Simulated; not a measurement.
In doubt: the elements are of a kind flagged for part-filled d or f shells, though by formal charges that shell is empty here, so the flag may not apply.

G0W0 rungs for VAg3O4 (C2/c).

```cif
data_structure
_symmetry_space_group_name_H-M 'P 1'
_symmetry_Int_Tables_number 1
_cell_length_a 5.6646
_cell_length_b 5.6646
_cell_length_c 10.2149
_cell_angle_alpha 112.915
_cell_angle_beta 112.915
_cell_angle_gamma 52.138
_cell_volume 233.20
loop_
_atom_site_label
_atom_site_type_symbol
_atom_site_fract_x
_atom_site_fract_y
_atom_site_fract_z
_atom_site_occupancy
V1 V 0.53616 0.46384 0.25000 1
V2 V 0.46384 0.53616 0.75000 1
Ag3 Ag 0.21932 0.30098 0.40231 1
Ag4 Ag 0.69902 0.78068 0.09769 1
Ag5 Ag 0.78068 0.69902 0.59769 1
Ag6 Ag 0.30098 0.21932 0.90231 1
Ag7 Ag 0.00000 0.00000 0.00000 1
Ag8 Ag 0.00000 0.00000 0.50000 1
O9 O 0.85462 0.38242 0.21073 1
O10 O 0.61758 0.14538 0.28927 1
O11 O 0.14538 0.61758 0.78927 1
O12 O 0.38242 0.85462 0.71073 1
O13 O 0.24073 0.57213 0.10270 1
O14 O 0.42787 0.75927 0.39730 1
O15 O 0.75927 0.42787 0.89730 1
O16 O 0.57213 0.24073 0.60270 1
```

The cell and positions come from the Crystallography Open Database and are kept as given unless a step says otherwise. PAW set soft_2, made with PBE.

Runs so far (start LDA, default PAW files, 4×4×2 mesh). Times are wall times on 1 × NVIDIA GB200 (shared by 2 runs) with 24 threads of Arm Neoverse V2, shared host, good to a factor of about two.

| bands summed | cutoff (eV) | gap on the mesh (eV) | time |
| --- | --- | --- | --- |
| 253 | 45 | 1.599 | 10 s |
| 546 | 90 | 1.624 | 20 s |

What should the next rung give, with 1066 bands and screening to 150 eV, and where is the limit?

The error falls about as one over the bands when the cutoff rises with them. A line through the two highest rungs given predicts 1.635 eV; the run gave 1.682 eV, a miss of 0.047 eV, so the law fails here: the steps don't follow it yet. The two highest rungs put the limit near 1.742 eV, the pair below near 1.646 eV; neither can be trusted until a further rung is run.

Gaps are over the mesh's points; an edge off the mesh would be missed. Limits: not at the basis limit; no spin polarisation; d shell near the gap, gap tends to lie low; d states lean on the start; no spin-orbit coupling; coarse k mesh.

[Paths, hosts, dates, memory and timing lines, banners, echoed tables and standing remarks are left out of the program output.]

[Logs are printed without paths, hosts, clocks, repeated set-up lines and the standing remarks that a program may print on its own settings, such as how far it seeks lower states.]

[Runs of the session that timed out or met a known fault of the program may be left out.]

[Cells called generated may have been cut or substituted from an entry of the Crystallography Open Database or the Materials Project.]

[Hosts, paths, dates, database ids (printed as entryN), source tags and the programs' standing remarks are cut or masked in the printed files.]
